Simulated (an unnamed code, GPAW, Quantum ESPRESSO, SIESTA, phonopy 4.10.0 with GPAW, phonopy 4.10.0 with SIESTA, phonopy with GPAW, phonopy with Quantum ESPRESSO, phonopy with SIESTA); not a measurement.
# TiS2 (P-3m1): frozen phonons in the unit cell, part 2 of 2

Is this structure of TiS2 (P-3m1) stable at the zone centre, and do the programs agree?

Quantum ESPRESSO 7.5; DFT LDA, plane waves, GBRV ultrasoft pseudopotentials (first level; the others are named where they enter).

So far, highest optical zone-centre mode (no LO-TO term) (cm⁻¹): step 5 (from forces to phonons, Quantum ESPRESSO LDA (own cell)) 389.

The database entry behind the starting cell is an old determination (1949), so it need not match the best structure at ambient conditions.

### 8. From forces to phonons, GPAW LDA (own cell)

Level of this step: DFT LDA, scalar-relativistic, plane waves, GPAW PAW setups (phonopy 4.10.0 with GPAW).

Input file phonons.py:

```python
import numpy as np
import phonopy

ph = phonopy.load('phonopy_disp.yaml', produce_fc=False, is_nac=False)
f = np.load('forces.npy')
ph.forces = f - f.mean(axis=1, keepdims=True)
ph.produce_force_constants()
ph.symmetrize_force_constants()
ph.run_qpoints([[0, 0, 0]])
print('THz', np.round(ph.qpoints.frequencies[0], 3))
ph.set_irreps([0, 0, 0], degeneracy_tolerance=0.05)
ph.show_irreps()
```

Started as:

```sh
> python phonons.py
```

Log:

```text
THz [-0.     0.     0.     5.908  5.908  7.429  7.429 10.323 11.708]

-------------------------------
  Irreducible representations
-------------------------------
q-point: [0. 0. 0.]
Point group: -3m
Point group at q-point: -3m

Original rotation matrices:

     1         2         3         4         5         6
 --------  --------  --------  --------  --------  --------
  1  0  0  -1  0  0   0 -1  0   0  1  0  -1  1  0   1 -1  0
  0  1  0   0 -1  0   1 -1  0  -1  1  0  -1  0  0   1  0  0
  0  0  1   0  0 -1   0  0  1   0  0 -1   0  0  1   0  0 -1

     7         8         9        10        11        12
 --------  --------  --------  --------  --------  --------
  0  1  0   0 -1  0   1 -1  0  -1  1  0  -1  0  0   1  0  0
  1  0  0  -1  0  0   0 -1  0   0  1  0  -1  1  0   1 -1  0
  0  0 -1   0  0  1   0  0 -1   0  0  1   0  0 -1   0  0  1

Transformation matrix:

 1.000  0.000  0.000
 0.000  1.000  0.000
 0.000  0.000  1.000

Rotation matrices after transformation matrix:

     E         i        C3        S6        C3        S6
 --------  --------  --------  --------  --------  --------
  1  0  0  -1  0  0   0 -1  0   0  1  0  -1  1  0   1 -1  0
  0  1  0   0 -1  0   1 -1  0  -1  1  0  -1  0  0   1  0  0
  0  0  1   0  0 -1   0  0  1   0  0 -1   0  0  1   0  0 -1

    C2'       sgd       C2'       sgd       C2'       sgd
 --------  --------  --------  --------  --------  --------
  0  1  0   0 -1  0   1 -1  0  -1  1  0  -1  0  0   1  0  0
  1  0  0  -1  0  0   0 -1  0   0  1  0  -1  1  0   1 -1  0
  0  0 -1   0  0  1   0  0 -1   0  0  1   0  0 -1   0  0  1

Character table:

  1 (  -0.000): Not found. Try adjusting tolerance value in IRREPS.
    ( 3,   0.0) ( 3, 180.0) ( 0,   0.0) ( 0,   0.0) ( 0,   0.0) ( 0,   0.0)
    ( 1, 180.0) ( 1,   0.0) ( 1, 180.0) ( 1,   0.0) ( 1, 180.0) ( 1,   0.0)

  4 (   5.908): Eu
    ( 2,   0.0) ( 2, 180.0) ( 1, 180.0) ( 1,   0.0) ( 1, 180.0) ( 1,   0.0)
    ( 0,   0.0) ( 0,   0.0) ( 0,   0.0) ( 0,   0.0) ( 0,   0.0) ( 0,   0.0)

  6 (   7.429): Eg
    ( 2,   0.0) ( 2,   0.0) ( 1, 180.0) ( 1, 180.0) ( 1, 180.0) ( 1, 180.0)
    ( 0,   0.0) ( 0,   0.0) ( 0,   0.0) ( 0,   0.0) ( 0,   0.0) ( 0,   0.0)

  8 (  10.323): A1g
    ( 1,   0.0) ( 1,   0.0) ( 1,   0.0) ( 1,   0.0) ( 1,   0.0) ( 1,   0.0)
    ( 1,   0.0) ( 1,   0.0) ( 1,   0.0) ( 1,   0.0) ( 1,   0.0) ( 1,   0.0)

  9 (  11.708): A2u
    ( 1,   0.0) ( 1, 180.0) ( 1,   0.0) ( 1, 180.0) ( 1,   0.0) ( 1, 180.0)
    ( 1, 180.0) ( 1,   0.0) ( 1, 180.0) ( 1,   0.0) ( 1, 180.0) ( 1,   0.0)
```

Numbers from this step:

* highest optical zone-centre mode (no LO-TO term): 390.5 cm⁻¹
* lowest optical zone-centre mode: 197.1 cm⁻¹

No LO-TO term; unit eigenvectors of the mass-weighted matrix. Modes at Γ, with each element's share of the kinetic energy:

```csv
mode,frequency (cm⁻¹),Ti %,S %
1,0.0,43,57
2,0.0,43,57
3,0.0,43,57
4,197.1,57,43
5,197.1,57,43
6,247.8,0,100
7,247.8,0,100
8,344.3,0,100
9,390.5,57,43
```

The highest optical mode goes from 389.1 cm⁻¹ in the first level to 390.5 cm⁻¹, in a cell 0.4 % smaller.

### 9. The two compared: Quantum ESPRESSO LDA GBRV ultrasoft 40 (own cell) and GPAW LDA 600 (own cell)

Modes are matched by rank at each shared wavevector, so modes of unlike symmetry can be paired where their order differs.

Worked out from the results:

```
root-mean-square difference : 0.81 cm⁻¹
largest difference          : 1.38 cm⁻¹
```

Mode numbers are those of the first run; the acoustic modes at Γ are left out. Frequencies side by side, by row:

```csv
q (reciprocal lattice),mode,Quantum ESPRESSO LDA GBRV ultrasoft 40 (own cell) (cm⁻¹),GPAW LDA 600 (own cell) (cm⁻¹)
0 0 0,4,197.4,197.1
0 0 0,5,197.4,197.1
0 0 0,6,247.8,247.8
0 0 0,7,247.8,247.8
0 0 0,8,343,344.3
0 0 0,9,389.1,390.5
```

The largest difference on the solved modes is 1.38 cm⁻¹, 0.35 % of the first level's highest frequency.

### 10. Relaxing the cell, SIESTA LDA DZP

A level has its own equilibrium cell, which is sought here; levels that aren't relaxed below take the first one's cell. Strictly confined atomic orbitals (DZP) keep the basis small; forces then carry an error of the basis and a ripple from the real-space grid.

This step: DFT LDA, numerical atomic orbitals (DZP), PseudoDojo norm-conserving pseudopotentials converted to PSML (SIESTA 5.4.2).

Input file relax.py:

```python
import os
import numpy as np
from ase.io import read, write
from ase.units import Rydberg
from ase.calculators.siesta import Siesta
from ase.calculators.siesta.parameters import Species
from ase.constraints import FixSymmetry
from ase.optimize import BFGS
from ase.filters import FrechetCellFilter

def calculator(label):
    return Siesta(label='siesta', directory=label, command='mpirun -n 4 siesta < PREFIX.fdf > PREFIX.out', xc='PW92', basis_set='DZP',
                  energy_shift=0.005 * Rydberg, mesh_cutoff=800 * Rydberg, spin='non-polarized', pseudo_path=os.path.abspath('pseudo'), symlink_pseudos=True,
                  species=[Species(symbol=e, basis_set='DZP', pseudopotential=e + '.psml') for e in ['Ti', 'S']],
                  fdf_arguments={'kgrid.MonkhorstPack': ['15 0 0 0.0', '0 15 0 0.0', '0 0 8 0.0'], 'SCF.DM.Tolerance': 1e-6, 'MaxSCFIterations': 200, 'SCF.MustConverge': True,
                                 'ElectronicTemperature': '0.1 eV', 'SCF.Mixer.Weight': 0.2, 'SCF.Mixer.History': 8, 'Diag.ParallelOverK': True,
                                 'Grid.CellSampling': ['0.5 0.5 0.0', '0.5 0.0 0.5', '0.0 0.5 0.5']})

atoms = read('POSCAR')
atoms.set_constraint(FixSymmetry(atoms, symprec=1e-3))
atoms.calc = calculator('relax')
opt = BFGS(FrechetCellFilter(atoms), trajectory='relax.traj')
if not opt.run(fmax=0.002, steps=80):
    raise RuntimeError('relaxation not converged')
print('cell', atoms.cell.cellpar().round(4), 'volume per atom', round(atoms.get_volume() / len(atoms), 4))
```

Input file POSCAR:

```
Ti S 
 1.0000000000000000
     3.3140935222182364    0.0000000000000000    0.0000000000000000
    -1.6570467861091183    2.8700891663246839    0.0000000000000000
     0.0000000000000000    0.0000000000000000    5.4409676999999999
 Ti  S  
   1   2
Direct
  0.0000000000000000  0.0000000000000000  0.0000000000000000
  0.3333333333333333  0.6666666666666666  0.2615307000000000
  0.6666666666666666  0.3333333333333333  0.7384693000000000
```

Started as:

```sh
> python relax.py
```

Log:

```text
[clock times left out]
Step          Energy          fmax
BFGS:    0    -2220.014558        0.211139
BFGS:    1    -2220.015788        0.162565
BFGS:    2    -2220.017900        0.092632
[...]
BFGS:   11    -2220.019989        0.002038
BFGS:   12    -2220.019990        0.000134
cell [  3.2985   3.2985   5.408   90.      90.     120.    ] volume per atom 16.9854
```

The steps of the relaxation:

```csv
step,energy less that of the first step (eV),largest force (eV/Å),volume (Å³)
1,0.0000,0.2111,51.75
2,-0.0012,0.1625,51.76
3,-0.0033,0.0074,51.73
4,-0.0037,0.0079,51.66
5,-0.0049,0.0285,51.22
6,-0.0051,0.0069,51.10
7,-0.0052,0.0093,51.06
8,-0.0052,0.0174,51.04
9,-0.0053,0.0276,51.00
10,-0.0054,0.0243,50.96
11,-0.0054,0.0103,50.95
12,-0.0054,0.0015,50.95
13,-0.0054,0.0000,50.96
```

```csv
"conventional cell, symmetrised",before,after,change
a (Å),3.314,3.298,-0.5 %
b (Å),3.314,3.298,-0.5 %
c (Å),5.441,5.408,-0.6 %
volume (Å³/atom),17.25,16.99,-1.5 %
```

The atoms that moved most (Å, as changes of fractional coordinates times the final cell):

```csv
atom,dx,dy,dz,length
S2,0.000,0.000,0.028,0.028
S3,0.000,0.000,-0.028,0.028
```

Final coordinates:

```xyz
3
Lattice="3.2985 0.0000 0.0000 -1.6492 2.8566 0.0000 0.0000 0.0000 5.4080" Properties=species:S:1:pos:R:3 pbc="T T T"
Ti    0.0000    0.0000    0.0000
S     0.0000    1.9044    1.4420
S     1.6492    0.9522    3.9660
```

Numbers from this step:

| Quantity | Value |
| --- | --- |
| volume per atom | 16.99 Å³ |

Its volume is 1.5 % below that of the first level.

### 11. Forces on displaced atoms, SIESTA LDA DZP (own cell)

Input file forces.py:

```python
import os
import numpy as np
from ase.io import read, write
from ase.units import Rydberg
from ase.calculators.siesta import Siesta
from ase.calculators.siesta.parameters import Species
from glob import glob

def calculator(label):
    return Siesta(label='siesta', directory=label, command='mpirun -n 4 siesta < PREFIX.fdf > PREFIX.out', xc='PW92', basis_set='DZP',
                  energy_shift=0.005 * Rydberg, mesh_cutoff=800 * Rydberg, spin='non-polarized', pseudo_path=os.path.abspath('pseudo'), symlink_pseudos=True,
                  species=[Species(symbol=e, basis_set='DZP', pseudopotential=e + '.psml') for e in ['Ti', 'S']],
                  fdf_arguments={'kgrid.MonkhorstPack': ['15 0 0 0.0', '0 15 0 0.0', '0 0 8 0.0'], 'SCF.DM.Tolerance': 1e-6, 'MaxSCFIterations': 200, 'SCF.MustConverge': True,
                                 'ElectronicTemperature': '0.1 eV', 'SCF.Mixer.Weight': 0.2, 'SCF.Mixer.History': 8, 'Diag.ParallelOverK': True,
                                 'Grid.CellSampling': ['0.5 0.5 0.0', '0.5 0.0 0.5', '0.0 0.5 0.5']})

forces = []
for name in sorted(glob('POSCAR-*')):
    atoms = read(name, format='vasp')
    atoms.calc = calculator(name.replace('POSCAR', 'disp'))
    forces.append(atoms.get_forces())
    print(name, 'energy', round(atoms.get_potential_energy(), 6), 'eV  largest force', round(float(abs(forces[-1]).max()), 5), 'eV/A', flush=True)
np.save('forces.npy', np.array(forces))
```

Input file POSCAR:

```
Ti S 
 1.0000000000000000
     3.2984824275189015    0.0000000000000000    0.0000000000000000
    -1.6492412137594508    2.8565695761679324    0.0000000000000000
     0.0000000000000000    0.0000000000000000    5.4080158000000003
 Ti  S  
   1   2
Direct
  0.0000000000000000  0.0000000000000000  0.0000000000000000
  0.3333333333333334  0.6666666666666666  0.2666389000000000
  0.6666666666666667  0.3333333333333333  0.7333611000000000
```

Input file displace.py:

```python
import phonopy
from phonopy.interface.calculator import read_crystal_structure, write_supercells_with_displacements

cell, info = read_crystal_structure('POSCAR', interface_mode='vasp')
ph = phonopy.Phonopy(cell, supercell_matrix=[1, 1, 1], primitive_matrix='P')
ph.generate_displacements(distance=0.02)
write_supercells_with_displacements('vasp', ph.supercell, ph.supercells_with_displacements)
ph.save('phonopy_disp.yaml')
print(len(ph.supercells_with_displacements), 'displaced supercells of', len(ph.supercell), 'atoms')
```

Started as:

```sh
> python displace.py
> python forces.py
```

Log:

```text
POSCAR-001 energy -2219.992746 eV  largest force 0.26549 eV/A
POSCAR-002 energy -2219.993009 eV  largest force 0.18945 eV/A
POSCAR-003 energy -2219.993607 eV  largest force 0.19291 eV/A
```

Numbers from this step:

```
net force left over, by displaced cell : 1.30e-4, 1.00e-4, 8.00e-5 eV/Å
```

The largest force components lie between 0.19 and 0.27 eV/Å.

### 12. Force constants by phonopy, SIESTA LDA DZP (own cell)

phonons.py is that of step 8.

Started as:

```sh
> python phonons.py
```

Log:

```text
THz [-0.     0.     0.     5.791  5.791  7.394  7.394 10.558 11.774]

-------------------------------
  Irreducible representations
-------------------------------
q-point: [0. 0. 0.]
Point group: -3m
Point group at q-point: -3m

Original rotation matrices:

     1         2         3         4         5         6
 --------  --------  --------  --------  --------  --------
  1  0  0  -1  0  0   0 -1  0   0  1  0  -1  1  0   1 -1  0
  0  1  0   0 -1  0   1 -1  0  -1  1  0  -1  0  0   1  0  0
  0  0  1   0  0 -1   0  0  1   0  0 -1   0  0  1   0  0 -1

     7         8         9        10        11        12
 --------  --------  --------  --------  --------  --------
[...]
Transformation matrix:

 1.000 -0.000  0.000
 0.000  1.000  0.000
 0.000  0.000  1.000

Rotation matrices after transformation matrix:

     E         i        C3        S6        C3        S6
 --------  --------  --------  --------  --------  --------
[...]
C2'       sgd       C2'       sgd       C2'       sgd
 --------  --------  --------  --------  --------  --------
[...]
1  0  0  -1  0  0   0 -1  0   0  1  0  -1  1  0   1 -1  0
  0  0 -1   0  0  1   0  0 -1   0  0  1   0  0 -1   0  0  1

Character table:

  1 (  -0.000): Not found. Try adjusting tolerance value in IRREPS.
    ( 3,   0.0) ( 3, 180.0) ( 0,   0.0) ( 0,   0.0) ( 0,   0.0) ( 0,   0.0)
    ( 1, 180.0) ( 1,   0.0) ( 1, 180.0) ( 1,   0.0) ( 1, 180.0) ( 1,   0.0)

  4 (   5.791): Eu
    ( 2,   0.0) ( 2, 180.0) ( 1, 180.0) ( 1,   0.0) ( 1, 180.0) ( 1,   0.0)
[...]
6 (   7.394): Eg
[...]
8 (  10.558): A1g
[...]
9 (  11.774): A2u
    ( 1,   0.0) ( 1, 180.0) ( 1,   0.0) ( 1, 180.0) ( 1,   0.0) ( 1, 180.0)
    ( 1, 180.0) ( 1,   0.0) ( 1, 180.0) ( 1,   0.0) ( 1, 180.0) ( 1,   0.0)
```

Worked out from the results:

- highest optical zone-centre mode (no LO-TO term): 392.7 cm⁻¹
- lowest optical zone-centre mode: 193.2 cm⁻¹

No LO-TO term; unit eigenvectors of the mass-weighted matrix. The modes at Γ (shares of kinetic energy by element, %):

```csv
mode,frequency (cm⁻¹),Ti %,S %
1,0.0,43,57
2,0.0,43,57
3,0.0,43,57
4,193.2,57,43
5,193.2,57,43
6,246.6,0,100
7,246.6,0,100
8,352.2,0,100
9,392.7,57,43
```

The highest optical mode goes from 389 cm⁻¹ in the first level to 393 cm⁻¹, in a cell 1.5 % smaller, which alone would push it that way.

### 13. The two compared: Quantum ESPRESSO LDA GBRV ultrasoft 40 (own cell) and SIESTA LDA DZP (own cell)

Modes are paired by rank here, not by symmetry.

Numbers from this step:

```
root-mean-square difference : 4.76 cm⁻¹
largest difference          : 9.19 cm⁻¹
```

Mode numbers are those of the first run; the acoustic modes at Γ are left out. Frequencies side by side, by row:

```csv
q (reciprocal lattice),mode,Quantum ESPRESSO LDA GBRV ultrasoft 40 (own cell) (cm⁻¹),SIESTA LDA DZP (own cell) (cm⁻¹)
0 0 0,4,197.4,193.2
0 0 0,5,197.4,193.2
0 0 0,6,247.8,246.6
0 0 0,7,247.8,246.6
0 0 0,8,343,352.2
0 0 0,9,389.1,392.7
```

The largest difference on the solved modes is 9.2 cm⁻¹, 2.4 % of the first level's highest frequency, between 343 and 352 cm⁻¹ as paired by rank.

### 14. The ladder

Results are set side by side.

Optical modes at the zone centre, no LO-TO term. Levels:

```csv
level,volume (Å³/atom),highest (cm⁻¹),median (cm⁻¹),lowest optical (cm⁻¹),imaginary modes
Quantum ESPRESSO LDA GBRV ultrasoft 40 (own cell),17.25,389.1,247.8,197.4,0
GPAW LDA 600 (own cell),17.19,390.5,247.8,197.1,0
SIESTA LDA DZP (own cell),16.98,392.7,246.6,193.2,0
```

The highest mode spans 389.1 to 392.7 cm⁻¹ over the rows.

### 15. Results

```
space group after relaxation                                                       : P-3m1
highest and lowest optical mode, Quantum ESPRESSO LDA GBRV ultrasoft 40 (own cell) : 389 and 197 cm⁻¹
highest and lowest optical mode, GPAW LDA 600 (own cell)                           : 390 and 197 cm⁻¹
highest and lowest optical mode, SIESTA LDA DZP (own cell)                         : 393 and 193 cm⁻¹
highest optical zone-centre mode (no LO-TO term) (first level)                     : 389.1 cm⁻¹
```

**Reading.** With Quantum ESPRESSO LDA the optical modes of TiS2 at the zone centre run from 197 to 389 cm⁻¹, so it is stable at Γ. Each in its own relaxed cell, GPAW LDA 600 misses Quantum ESPRESSO LDA GBRV ultrasoft 40 by 0.21 %, and SIESTA LDA DZP, the farthest, misses it by 1.2 % of its highest frequency (root mean square). GPAW LDA 600 (own cell) and SIESTA LDA DZP (own cell) stand 1.0 % apart by the same measure. Where modes are paired by rank, a crossing of modes can hide larger changes than these shares show. No row of the table has an imaginary mode at the zone centre; other wavevectors were not solved. These are harmonic frequencies at zero temperature: anharmonic shifts and linewidths and thermal expansion are left out. In a metal the frequencies hang on the k mesh and the smearing, most of all near Kohn anomalies. The unnamed code's run uses PAW files made for PBE under another functional. The electrons are smeared by 0.1 eV in the forces, which acts like an electron temperature; in a metal or semimetal, modes can move by several per cent with it and with the k mesh.

[Host names and launcher messages were left out of these logs when they were recorded.]

[Logs are printed without paths, hosts, clocks, repeated set-up lines and the standing remarks that a program may print on its own settings, such as how far it seeks lower states.]

[Hosts, paths, dates, database ids (printed as entryN), source tags and the programs' standing remarks are cut or masked in the printed files.]
